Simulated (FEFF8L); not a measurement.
# Mean-square fluctuation of the Se–Sn distance in SnSe₂ and the reach of its Se K-edge EXAFS

In SnSe₂, a layered crystal, each Se atom has three Sn neighbours. Anyone planning or fitting a Se K-edge EXAFS measurement at room temperature needs to know how strongly thermal motion damps the signal of this shell, since that decides how far in photoelectron wavenumber $k$ it is worth measuring. The damping is set by $\sigma^2$, the mean-square fluctuation of the Se–Sn distance. Below, Se is atom $a$, the absorber, and Sn is atom $b$, the scatterer. The starting structure was taken from the Crystallography Open Database.

| quantity | symbol | value | unit | origin |
| --- | --- | --- | --- | --- |
| distance to the first shell (3 Sn atoms) | $R$ | 2.679 | Å | from the cell |
| distance to the next shell among the single-scattering paths kept | $R_2$ | 3.765 | Å | from the cell |
| mass of Se | $M_a$ | 78.96 | u | tabulated atomic mass (pymatgen's element data) |
| mass of Sn | $M_b$ | 118.7 | u | tabulated atomic mass (pymatgen's element data) |
| temperature | $T$ | 300 | K | setting of the run |
| Debye temperature, an assumed value | $\theta_D$ | 210 | K | setting of the run |
| radius that the program uses for the Debye wavenumber (mean Norman radius of the atoms, which needn't equal the radius of the cell's volume an atom) | $r_s$ | 1.655 | Å | from the cell given to the run |
| upper end of the k range | $k_{\max}$ | 16 | 1/Å | setting of the run |

Constants: $u$ = 1.6605×10⁻²⁷ kg; $\hbar$ = 1.0546×10⁻³⁴ J s; $k_B$ = 1.3806×10⁻²³ J/K.

## A student's solution (contains a mistake)

The EXAFS amplitude is damped by $e^{-2k^2\sigma^2}$. Both atoms vibrate, so I add their mean-square displacements, as diffraction would give them, from the Debye model:

$$\sigma^2=\langle u_a^2\rangle+\langle u_b^2\rangle=A\,I_0\left(\frac1{M_a}+\frac1{M_b}\right),\qquad A=\frac{3\hbar^2}{2k_B\theta_D},\qquad I_0=\frac{2T}{\theta_D}+\frac{\theta_D}{18T}.$$

With masses in u and lengths in Å, the prefactor is

$$A=\frac{3\,(1.0546\times10^{-34})^2}{2\,(1.3806\times10^{-23})(210)(1.6605\times10^{-27})}\times10^{20}=0.3465\ \text{Å}^2\,\text{u}.$$

The integral over the modes is

$$I_0=\frac{2\times300}{210}+\frac{210}{18\times300}=2.857+0.03889=2.896.$$

Hence

$$\sigma^2=0.3465\times2.896\left(\frac1{78.96}+\frac1{118.7}\right)=0.0212\ \text{Å}^2.$$

The amplitude therefore falls to $1/e$ near $k=5\ \text{Å}^{-1}$.

## Neighbours move partly in phase

The tutor comments: the arithmetic is right, and 0.0212 Å² is a correct sum of two mean-square displacements in the Debye model. It is not $\sigma^2$. EXAFS senses the distance between the atoms, and a long wave that carries both the same way leaves that distance almost unchanged.

The formula itself gives the warning, because it doesn't contain $R$. It would assign the same $\sigma^2$ to every Se–Sn shell, near or far, although close neighbours must move more nearly together than distant ones.

## The relative displacement along the bond

In single scattering,

$$\chi(k)\propto\frac{N f(k)}{kR^2}\,e^{-2R/\lambda}\,e^{-2k^2\sigma^2}\sin\bigl(2kR+\varphi(k)\bigr).$$

The thermal factor is the average of $e^{2ik\delta}$ over the change $\delta$ in distance. It takes $\delta$ to be Gaussian, as for harmonic vibrations, and keeps only motion along the bond:

$$\sigma^2=\langle[(\mathbf u_b-\mathbf u_a)\cdot\hat{\mathbf R}]^2\rangle=\langle u_a^2\rangle+\langle u_b^2\rangle-2\langle u_au_b\rangle.$$

The Debye model replaces the real vibrations by isotropic sound waves with a single speed, up to a wavenumber $k_D$. Averaging the phase difference between the two sites over all wave directions gives

$$\langle u_iu_j\rangle=\frac{A}{\sqrt{M_iM_j}}\int_0^1 w\coth\!\left(\frac{w\theta_D}{2T}\right)\frac{\sin wx}{wx}\,dw,\qquad x=k_DR_{ij},\quad k_D=\frac{(9\pi/2)^{1/3}}{r_s}.$$

Here $w$ is the frequency in units of the Debye cutoff. At 300 K the argument of the coth stays below about 0.35, so $\coth y\approx1/y+y/3$ is ample. For $x=0$ the integral becomes the student's $I_0$. For the pair it becomes

$$I_1=\frac{2T}{\theta_D}\frac{\mathrm{Si}(x)}{x}+\frac{\theta_D}{6T}\,\frac{\sin x-x\cos x}{x^3},\qquad \mathrm{Si}(x)=\int_0^x\frac{\sin t}{t}\,dt.$$

As $R\to0$, $I_1\to I_0$, and for equal masses $\sigma^2$ vanishes, as it should.

## The correlation in numbers

The Debye wavenumber times the bond length is

$$x=\frac{(9\pi/2)^{1/3}}{1.655}\times2.679=3.914.$$

Simpson's rule with eight equal intervals from 0 to 3.914, taking the integrand as 1 at $t=0$, gives $\mathrm{Si}(x)=1.774$. With $x$ in radians,

$$I_1=\frac{2\times300}{210}\times\frac{1.774}{3.914}+\frac{210}{6\times300}\times\frac{2.105}{3.914^3}=1.299,$$

where $2.105=\sin x-x\cos x$. The correlation term is

$$2\langle u_au_b\rangle=\frac{2A I_1}{\sqrt{M_aM_b}}=\frac{2\times0.3465\times1.299}{\sqrt{78.96\times118.7}}=\frac{0.9002}{96.81}=0.00930\ \text{Å}^2,$$

and therefore

$$\sigma^2=0.0212-0.00930=0.0119\ \text{Å}^2.$$

Correlated motion removes about 44 % of the uncorrelated sum.

## How far the signal reaches

The thermal factor falls to $1/e$ at

$$k_{1/e}=\frac1{\sqrt{2\sigma^2}}=\frac1{\sqrt{2\times0.0119}}=6.48\ \text{Å}^{-1}.$$

At the upper end of the $k$ range set for the run it is

$$e^{-2k_{\max}^2\sigma^2}=e^{-2\times16.00^2\times0.0119}=0.0023.$$

There is no sharp end. At twice $k_{1/e}$, about 13 Å⁻¹, the factor is $e^{-4}$, or some 2 %. In this model that is a reasonable practical limit for the shell, and the last few Å⁻¹ up to 16 add little except noise.

Separating the shell from the next one does not need them. Two shells are resolved if their distances differ by more than $\pi/2\Delta k$. For a range starting at zero this is

$$\delta R=\frac{\pi}{2\times16.00}=0.098\ \text{Å},$$

while the next shell lies 1.086 Å farther out. Even a range of only $k_{1/e}$ would resolve about a quarter of an ångström.

## What the comparison tests

| quantity | this estimate | held against | unit | estimate less reference |
| --- | --- | --- | --- | --- |
| σ², against the program's numerical integration of the correlated Debye model | 0.0119 | 0.0119 (a) | Å² | 0 (+0.0 %) |
| uncorrelated sum, against the same | 0.0212 | 0.0119 (a) | Å² | +0.00930 (+78 %) |
| distance, against the position of the peak in the Fourier transform of the computed k²χ(k), uncorrected for phase | 2.679 | 2.51 (a) | Å | +0.17 |

(a) Full calculation: FEFF8L 8.5L, real-space Green's function EXAFS, muffin-tin potentials, multiple-scattering path expansion.

The corrected $\sigma^2$ agrees with the program's value to the digits printed. The program integrates the same Debye expression numerically, with the same assumed $\theta_D$, so the agreement confirms the expansion of the coth and says nothing about the real crystal. The calculated scattering amplitudes and phases do not enter $\sigma^2$. The student's sum is 78 % too large.

The last row compares two different quantities. The Fourier peak was not corrected for the scattering phase, which falls roughly linearly with $k$. A phase $\varphi\approx\varphi_0-2\Delta k$, with $\Delta$ a length, turns $2kR$ into $2k(R-\Delta)$ and moves the peak inwards by $\Delta$. The shift of 0.17 Å corresponds to an effective slope of about −0.34 rad per Å⁻¹, and the bond is not shorter than the cell says. The straight line is only a rough description, and the scattering amplitude also varies with $k$ and shapes the transform. The computed transform has a smaller peak near 2.0 Å too, where there is no shell at all. Peak positions in such a transform are not distances.

## The Debye temperature sets the accuracy

Since $A\propto1/\theta_D$ and the leading parts of $I_0$ and $I_1$ go as $T/\theta_D$,

$$\sigma^2\propto\frac{T}{\theta_D^2},\qquad k_{1/e}\propto\frac{\theta_D}{\sqrt T}.$$

An error of 10 % in $\theta_D$ thus changes $\sigma^2$ by about 20 %. The radius $r_s$ matters less: near this $x$, raising it by 1 % lowers $\sigma^2$ by about 1 %.

For SnSe₂ the doubt in $\theta_D$ is more than a matter of choosing a better number. The bonds within a layer are stiff and the forces between layers are weak. Soft modes in which whole layers move lower a Debye temperature meant for the entire lattice, yet they hardly stretch the Se–Sn bond. If the assumed 210 K is taken as such a value for the entire lattice, it can be argued that 0.0119 Å² is too large for the real bond and that the signal reaches farther than found here. If the bond called for an effective $\theta_D$ a third higher, $\sigma^2$ would drop to a little over half and the reach in $k$ would grow by a third. An Einstein model of the bond-stretching mode, with its frequency fitted to EXAFS at several temperatures, is the better description of this shell.

Cost of the run (FEFF8L, EXAFS paths, SnSe2, core hole full): 6.1 s of wall time on 1 thread of AMD EPYC 9R45 (Zen 5), shared host.
